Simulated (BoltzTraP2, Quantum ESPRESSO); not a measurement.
# CuI (Marshite): band edges, effective masses and transport, part 3 of 5

Aim: where do the bands of CuI (Marshite) have their extrema, how heavy are electrons and holes, and what Seebeck coefficient follows?

Quantum ESPRESSO 7.5; DFT LDA, scalar-relativistic, plane waves, PseudoDojo norm-conserving pseudopotentials.

So far, gap on the ground-state mesh (eV): step 2 (a first look on a coarse mesh) 0.911; step 3 (ground state) 0.913.

The database entry behind the starting cell differs from later determinations by our own check (about 0.15 % long (mineral sample)), so it need not match the best structure at ambient conditions.

In doubt: a PseudoDojo file used here is known to give poor structures and forces, which bears on pressures, cells, forces and phonons.

### Step 4. Bands over the whole zone

A mesh of 18×18×18 points at fixed density shows where the extrema lie and feeds the interpolation.

Input file nscf.in:

```
&CONTROL
  verbosity = 'high'
  calculation = 'nscf'
  prefix      = 'x'
  outdir      = './tmp'
  pseudo_dir  = './pseudo'
/
&SYSTEM
  nbnd = 21
  ibrav       = 0
  nat         = 2
  ntyp        = 2
  ecutwfc     = 92.0
  occupations = 'fixed'
/
&ELECTRONS
  diago_full_acc = .true.
  diago_thr_init = 1.0d-9
  conv_thr         = 1.0d-12
  mixing_beta      = 0.7
  electron_maxstep = 100
/
ATOMIC_SPECIES
 Cu     63.5460  Cu.upf
 I     126.9045  I.upf
CELL_PARAMETERS angstrom
     0.000000000    3.031500000    3.031500000
     3.031500000    0.000000000    3.031500000
     3.031500000    3.031500000    0.000000000
ATOMIC_POSITIONS crystal
 Cu     0.750000000   0.750000000   0.750000000
 I      0.000000000   0.000000000   0.000000000
K_POINTS automatic
 18 18 18 0 0 0
```

Command:

```
> OMP_NUM_THREADS=1 mpirun -n 8 pw.x -nk 8 -in nscf.in > nscf.out
```

Log:

```text
[banner, memory and clock lines left out]
Program PWSCF v.7.5

     Atomic positions and unit cell read from directory:
     ./tmp/x.save/

     Message from routine setup:
     using ibrav=0 with symmetry is DISCOURAGED, use correct ibrav instead

     G-vector sticks info

     bravais-lattice index     =            0
     lattice parameter (alat)  =       8.1016  a.u.
     unit-cell volume          =     376.0099 (a.u.)^3
     number of atoms/cell      =            2
     number of atomic types    =            2
     number of electrons       =        26.00
     number of Kohn-Sham states=           21
     kinetic-energy cutoff     =      92.0000  Ry
     charge density cutoff     =     368.0000  Ry
     Exchange-correlation= SLA  PW   NOGX NOGC
                           (   1   4   0   0   0   0   0)

     celldm(1)=   8.101612  celldm(2)=   0.000000  celldm(3)=   0.000000
     celldm(4)=   0.000000  celldm(5)=   0.000000  celldm(6)=   0.000000

     crystal axes: (cart. coord. in units of alat)
               a(1) = (   0.000000   0.707107   0.707107 )
               a(2) = (   0.707107   0.000000   0.707107 )
               a(3) = (   0.707107   0.707107   0.000000 )

     reciprocal axes: (cart. coord. in units 2 pi/alat)
               b(1) = ( -0.707107  0.707107  0.707107 )
               b(2) = (  0.707107 -0.707107  0.707107 )
               b(3) = (  0.707107  0.707107 -0.707107 )

     PseudoPot. # 1 for Cu read from file:
     ./pseudo/Cu.upf
     Pseudo is Norm-conserving + core correction, Zval = 19.0
     Using radial grid of 1456 points,  6 beta functions with:
                l(1) =   0
                l(2) =   0
                l(3) =   1
                l(4) =   1
                l(5) =   2
                l(6) =   2

     PseudoPot. # 2 for I  read from file:
     ./pseudo/I.upf
     Pseudo is Norm-conserving + core correction, Zval =  7.0
     Using radial grid of 1182 points,  6 beta functions with:
                l(1) =   0
                l(2) =   0
                l(3) =   1
                l(4) =   1
                l(5) =   2
                l(6) =   2

     atomic species   valence    mass     pseudopotential
     Cu               19.00    63.54600     Cu( 1.00)
     I                 7.00   126.90450     I ( 1.00)

     24 Sym. Ops. (no inversion) found

   Cartesian axes

     site n.     atom                  positions (alat units)
         1        Cu     tau(   1) = (   1.0606602   1.0606602   1.0606602  )
         2        I      tau(   2) = (   0.0000000   0.0000000   0.0000000  )

   Crystallographic axes

     site n.     atom                  positions (cryst. coord.)
         1        Cu     tau(   1) = (  0.7500000  0.7500000  0.7500000  )
         2        I      tau(   2) = (  0.0000000  0.0000000  0.0000000  )

     number of k points=   195
                       cart. coord. in units 2pi/alat
        k(    1) = (   0.0000000   0.0000000   0.0000000), wk =   0.0003429
        k(    2) = (   0.0392837   0.0392837  -0.0392837), wk =   0.0027435
        k(    3) = (   0.0785674   0.0785674  -0.0785674), wk =   0.0027435
        k(    4) = (   0.1178511   0.1178511  -0.1178511), wk =   0.0027435
        k(    5) = (   0.1571348   0.1571348  -0.1571348), wk =   0.0027435
        k(    6) = (   0.1964186   0.1964186  -0.1964186), wk =   0.0027435
        [...]

                       cryst. coord.
        k(    1) = (   0.0000000   0.0000000   0.0000000), wk =   0.0003429
        k(    2) = (  -0.0000000  -0.0000000   0.0555556), wk =   0.0027435
        k(    3) = (  -0.0000000  -0.0000000   0.1111111), wk =   0.0027435
        k(    4) = (   0.0000000   0.0000000   0.1666667), wk =   0.0027435
        k(    5) = (  -0.0000000  -0.0000000   0.2222222), wk =   0.0027435
        k(    6) = (  -0.0000000  -0.0000000   0.2777778), wk =   0.0027435
        [...]

     Dense  grid:    44735 G-vectors     FFT dimensions: (  50,  50,  50)

     Dynamical RAM for                 wfc:       1.80 MB

     Dynamical RAM for     wfc (w. buffer):       1.80 MB

     Dynamical RAM for           str. fact:       1.37 MB

     Dynamical RAM for           local pot:       0.00 MB

     Dynamical RAM for          nlocal pot:       3.08 MB

     Dynamical RAM for                qrad:       3.08 MB

     Dynamical RAM for          rho,v,vnew:       4.91 MB

     Dynamical RAM for           G-vectors:       2.90 MB

     Dynamical RAM for          h,s,v(r/c):       0.08 MB

     Dynamical RAM for          <psi|beta>:       0.01 MB

     Dynamical RAM for                 psi:       3.59 MB

     Dynamical RAM for                hpsi:       3.59 MB

     Dynamical RAM for      wfcinit/wfcrot:       3.60 MB

     The potential is recalculated from file :
     ./tmp/x.save/charge-density

     Starting wfcs are   14 randomized atomic wfcs +    7 random wfcs

     Band Structure Calculation
     Davidson diagonalization with overlap

     Computing kpt #:     1  of    25 on this pool

     Computing kpt #:     2  of    25 on this pool

     Computing kpt #:     3  of    25 on this pool

     Computing kpt #:     4  of    25 on this pool

     Computing kpt #:     5  of    25 on this pool

     Computing kpt #:     6  of    25 on this pool

     Computing kpt #:     7  of    25 on this pool

     Computing kpt #:     8  of    25 on this pool

     Computing kpt #:     9  of    25 on this pool

     Computing kpt #:    10  of    25 on this pool

     Computing kpt #:    11  of    25 on this pool

     Computing kpt #:    12  of    25 on this pool

     Computing kpt #:    13  of    25 on this pool

     Computing kpt #:    14  of    25 on this pool

     Computing kpt #:    15  of    25 on this pool

     Computing kpt #:    16  of    25 on this pool

     Computing kpt #:    17  of    25 on this pool

     Computing kpt #:    18  of    25 on this pool

     Computing kpt #:    19  of    25 on this pool

     Computing kpt #:    20  of    25 on this pool

     Computing kpt #:    21  of    25 on this pool

     Computing kpt #:    22  of    25 on this pool

     Computing kpt #:    23  of    25 on this pool

     Computing kpt #:    24  of    25 on this pool

     Computing kpt #:    25  of    25 on this pool

     ethr =  1.00E-09,  avg # of iterations = 26.8

     End of band structure calculation

          k = 0.0000 0.0000 0.0000 (  5601 PWs)   bands (ev):

  -104.2455 -62.1158 -62.1158 -62.1158  -7.6190   2.8141   2.8141   2.8141
     4.5682   4.5682   6.4622   6.4622   6.4622   7.3748  11.3225  11.3225
    11.3225  14.5546  16.2570  16.2570  17.3860

          k = 0.0393 0.0393-0.0393 (  5631 PWs)   bands (ev):

  -104.2455 -62.1158 -62.1158 -62.1158  -7.6044   2.7517   2.8155   2.8155
     4.5667   4.5667   6.2531   6.4373   6.4373   7.6080  11.2691  11.3711
    11.3711  14.7542  15.9962  15.9962  17.2219

          k = 0.0786 0.0786-0.0786 (  5666 PWs)   bands (ev):

  -104.2455 -62.1158 -62.1158 -62.1158  -7.5617   2.5727   2.8194   2.8194
     4.5632   4.5632   5.8940   6.3677   6.3677   8.0150  11.1960  11.5025
    11.5025  15.2284  15.6011  15.6011  16.9423

          k = 0.1179 0.1179-0.1179 (  5642 PWs)   bands (ev):

  -104.2455 -62.1159 -62.1158 -62.1158  -7.4947   2.3016   2.8248   2.8248
     4.5597   4.5597   5.5569   6.2660   6.2660   8.3563  11.2655  11.6753
    11.6753  15.3218  15.3218  15.5632  17.0293

     [... levels at further points cut ...]
          k =-0.7071 0.3143-0.0000 (  5598 PWs)   bands (ev):

  -104.2455 -62.1159 -62.1159 -62.1159  -6.8823   1.3108   1.9685   2.6302
     4.5092   4.5190   4.6544   4.8279   5.1704  10.8036  10.8867  12.5994
    12.8816  16.6857  18.2955  18.5014  18.9940

     highest occupied, lowest unoccupied level (ev):     6.4622    7.3748

     XML data file, pseudopotentials, collected wavefunctions
```

Wall time 24 s (8 MPI ranks of Arm Neoverse V2, shared host); peak memory 0.08 GiB; 3.1 min of CPU time.

Numbers from this step:

* gap on the band mesh: 0.9126 eV

### Step 5. Curvature at the band edges

Central differences along 13 directions give the curvature at each extremum. Two step lengths are used, which the caption names.

bands.in, as its differences from nscf.in of step 4:

```diff
@@ -2,3 +2,3 @@
   verbosity = 'high'
-  calculation = 'nscf'
+  calculation = 'bands'
   prefix      = 'x'
@@ -32,3 +32,12 @@
  I      0.000000000   0.000000000   0.000000000
-K_POINTS automatic
- 18 18 18 0 0 0
+K_POINTS crystal
+ 106
+   0.000000000  0.000000000  0.000000000 1
+   0.000000000  0.003859826  0.003859826 1
+   0.003859826  0.000000000  0.003859826 1
+   0.003859826  0.003859826  0.000000000 1
+   0.002729309  0.002729309  0.005458618 1
+  -0.002729309  0.002729309  0.000000000 1
+   0.002729309  0.005458618  0.002729309 1
+  -0.002729309  0.000000000  0.002729309 1
+      [... 98 more points cut here ...]
```

Command:

```
> OMP_NUM_THREADS=1 mpirun -n 8 pw.x -nk 8 -in bands.in > bands.out
```

Log:

```text
[banner, memory and clock lines left out]
Program PWSCF v.7.5

     Atomic positions and unit cell read from directory:
     ./tmp/x.save/

     Message from routine setup:
     using ibrav=0 with symmetry is DISCOURAGED, use correct ibrav instead

     G-vector sticks info

     bravais-lattice index     =            0
     lattice parameter (alat)  =       8.1016  a.u.
     unit-cell volume          =     376.0099 (a.u.)^3
     number of atoms/cell      =            2
     number of atomic types    =            2
     number of electrons       =        26.00
     number of Kohn-Sham states=           21
     kinetic-energy cutoff     =      92.0000  Ry
     charge density cutoff     =     368.0000  Ry
     Exchange-correlation= SLA  PW   NOGX NOGC
                           (   1   4   0   0   0   0   0)

     celldm(1)=   8.101612  celldm(2)=   0.000000  celldm(3)=   0.000000
     celldm(4)=   0.000000  celldm(5)=   0.000000  celldm(6)=   0.000000

     crystal axes: (cart. coord. in units of alat)
               a(1) = (   0.000000   0.707107   0.707107 )
               a(2) = (   0.707107   0.000000   0.707107 )
               a(3) = (   0.707107   0.707107   0.000000 )

     reciprocal axes: (cart. coord. in units 2 pi/alat)
               b(1) = ( -0.707107  0.707107  0.707107 )
               b(2) = (  0.707107 -0.707107  0.707107 )
               b(3) = (  0.707107  0.707107 -0.707107 )

     PseudoPot. # 1 for Cu read from file:
     ./pseudo/Cu.upf
     Pseudo is Norm-conserving + core correction, Zval = 19.0
     Using radial grid of 1456 points,  6 beta functions with:
                l(1) =   0
                l(2) =   0
                l(3) =   1
                l(4) =   1
                l(5) =   2
                l(6) =   2

     PseudoPot. # 2 for I  read from file:
     ./pseudo/I.upf
     Pseudo is Norm-conserving + core correction, Zval =  7.0
     Using radial grid of 1182 points,  6 beta functions with:
                l(1) =   0
                l(2) =   0
                l(3) =   1
                l(4) =   1
                l(5) =   2
                l(6) =   2

     atomic species   valence    mass     pseudopotential
     Cu               19.00    63.54600     Cu( 1.00)
     I                 7.00   126.90450     I ( 1.00)

     24 Sym. Ops. (no inversion) found

   Cartesian axes

     site n.     atom                  positions (alat units)
         1        Cu     tau(   1) = (   1.0606602   1.0606602   1.0606602  )
         2        I      tau(   2) = (   0.0000000   0.0000000   0.0000000  )

   Crystallographic axes

     site n.     atom                  positions (cryst. coord.)
         1        Cu     tau(   1) = (  0.7500000  0.7500000  0.7500000  )
         2        I      tau(   2) = (  0.0000000  0.0000000  0.0000000  )

     number of k points=   106
                       cart. coord. in units 2pi/alat
        k(    1) = (   0.0000000   0.0000000   0.0000000), wk =   0.0188679
        k(    2) = (   0.0054586  -0.0000000   0.0000000), wk =   0.0188679
        k(    3) = (  -0.0000000   0.0054586   0.0000000), wk =   0.0188679
        k(    4) = (   0.0000000  -0.0000000   0.0054586), wk =   0.0188679
        k(    5) = (   0.0038598   0.0038598  -0.0000000), wk =   0.0188679
        k(    6) = (   0.0038598  -0.0038598  -0.0000000), wk =   0.0188679
        [...]

                       cryst. coord.
        k(    1) = (   0.0000000   0.0000000   0.0000000), wk =   0.0188679
        k(    2) = (   0.0000000   0.0038598   0.0038598), wk =   0.0188679
        k(    3) = (   0.0038598   0.0000000   0.0038598), wk =   0.0188679
        k(    4) = (   0.0038598   0.0038598   0.0000000), wk =   0.0188679
        k(    5) = (   0.0027293   0.0027293   0.0054586), wk =   0.0188679
        k(    6) = (  -0.0027293   0.0027293  -0.0000000), wk =   0.0188679
        [...]

     Dense  grid:    44735 G-vectors     FFT dimensions: (  50,  50,  50)

     Dynamical RAM for                 wfc:       1.80 MB

     Dynamical RAM for     wfc (w. buffer):       1.80 MB

     Dynamical RAM for           str. fact:       1.37 MB

     Dynamical RAM for           local pot:       0.00 MB

     Dynamical RAM for          nlocal pot:       3.08 MB

     Dynamical RAM for                qrad:       3.08 MB

     Dynamical RAM for          rho,v,vnew:       4.91 MB

     Dynamical RAM for           G-vectors:       2.90 MB

     Dynamical RAM for          h,s,v(r/c):       0.08 MB

     Dynamical RAM for          <psi|beta>:       0.01 MB

     Dynamical RAM for                 psi:       3.59 MB

     Dynamical RAM for                hpsi:       3.59 MB

     Dynamical RAM for      wfcinit/wfcrot:       3.60 MB

     The potential is recalculated from file :
     ./tmp/x.save/charge-density

     Starting wfcs are   14 randomized atomic wfcs +    7 random wfcs

     Band Structure Calculation
     Davidson diagonalization with overlap

     Computing kpt #:     1  of    14 on this pool

     Computing kpt #:     2  of    14 on this pool

     Computing kpt #:     3  of    14 on this pool

     Computing kpt #:     4  of    14 on this pool

     Computing kpt #:     5  of    14 on this pool

     Computing kpt #:     6  of    14 on this pool

     Computing kpt #:     7  of    14 on this pool

     Computing kpt #:     8  of    14 on this pool

     Computing kpt #:     9  of    14 on this pool

     Computing kpt #:    10  of    14 on this pool

     Computing kpt #:    11  of    14 on this pool

     Computing kpt #:    12  of    14 on this pool

     Computing kpt #:    13  of    14 on this pool

     Computing kpt #:    14  of    14 on this pool

     ethr =  1.00E-09,  avg # of iterations = 32.3

     End of band structure calculation

          k = 0.0000 0.0000 0.0000 (  5601 PWs)   bands (ev):

  -104.2455 -62.1158 -62.1158 -62.1158  -7.6190   2.8141   2.8141   2.8141
     4.5682   4.5682   6.4622   6.4622   6.4622   7.3748  11.3225  11.3225
    11.3225  14.5546  16.2570  16.2570  17.3860

          k = 0.0055-0.0000 0.0000 (  5601 PWs)   bands (ev):

  -104.2455 -62.1158 -62.1158 -62.1158  -7.6189   2.8137   2.8141   2.8141
     4.5682   4.5682   6.4608   6.4618   6.4618   7.3767  11.3215  11.3230
    11.3230  14.5560  16.2523  16.2572  17.3864

          k =-0.0000 0.0055 0.0000 (  5601 PWs)   bands (ev):

  -104.2455 -62.1158 -62.1158 -62.1158  -7.6189   2.8137   2.8141   2.8141
     4.5682   4.5682   6.4608   6.4618   6.4618   7.3767  11.3215  11.3230
    11.3230  14.5560  16.2523  16.2572  17.3864

          k = 0.0000-0.0000 0.0055 (  5601 PWs)   bands (ev):

  -104.2455 -62.1158 -62.1158 -62.1158  -7.6189   2.8137   2.8141   2.8141
     4.5682   4.5682   6.4608   6.4618   6.4618   7.3767  11.3215  11.3230
    11.3230  14.5560  16.2523  16.2572  17.3864

     [... levels at further points cut ...]
          k = 0.0118-0.0118-0.0118 (  5601 PWs)   bands (ev):

  -104.2455 -62.1158 -62.1158 -62.1158  -7.6177   2.8084   2.8142   2.8142
     4.5680   4.5680   6.4385   6.4599   6.4599   7.4008  11.3169  11.3270
    11.3270  14.5736  16.2262  16.2262  17.3691

     XML data file, pseudopotentials, collected wavefunctions
```

The job ended after 13 s (8 MPI ranks; peak memory 0.08 GiB).

This step gave:

```yaml
gap: 0.9126 eV
least_direct_gap_at_the_extrema: 0.9126 eV
```

Principal masses from central differences at 0.008 and 0.03 1/Å; none where several bands meet, where no mass tensor could be fitted or where the gap at the point is too small for a parabola; 0.04 and 0.08 1/Å away from Γ, where the plane-wave count jumps with k. Band extrema:

```
      band  point  k1  k2  k3  valleys in the zone  degeneracy  E - E_VBM (eV)  direct gap there (eV)  m1 (m_e)  m2 (m_e)  m3 (m_e)  DOS mass of one valley (m_e)  conductivity mass (m_e)  non-parabolicity (1/eV)
conduction      Γ   0   0   0                    1           1          0.9126                 0.9126     0.128     0.128     0.128                         0.128                    0.128                        -
   valence      Γ   0   0   0                    1           3               0                 0.9126         -         -         -                             -                        -                        -
```

Cartesian directions of the cell. Directional masses, by row:

```
      band  point  branch from the edge  offset from the edge (eV)  m along 100 (m_e)  m along 010 (m_e)  m along 001 (m_e)  m along 110 (m_e)  m along 101 (m_e)  m along 011 (m_e)  m along 111 (m_e)
conduction      Γ                     1                          0              0.128              0.128              0.128              0.128              0.128              0.128              0.128
   valence      Γ                     1                          0              0.724              0.724              0.724               3.23               3.23               3.23                1.5
   valence      Γ                     2                          0              0.724              0.724              0.724              0.723              0.723              0.723                1.5
   valence      Γ                     3                          0              0.177              0.177              0.177              0.148              0.148              0.148              0.141
```

The band alignment (eV, zero at the valence-band maximum):

```
              energy (eV)
conduction Γ         0.91
   valence Γ         0.00
   valence Γ         0.00
   valence Γ         0.00
```

The refined gap is 0.913 eV, within a few meV of the value on the ground-state mesh. The valence top is threefold here, which spin–orbit coupling would split.

(Continued in part 4 of 5.)

[Launcher and loader lines and one remark on files are left out of these logs.]

[Logs are printed without paths, hosts, clocks, repeated set-up lines and the standing remarks that a program may print on its own settings, such as how far it seeks lower states.]

[Hosts, paths, dates, database ids (printed as entryN), source tags and the programs' standing remarks are cut or masked in the printed files.]
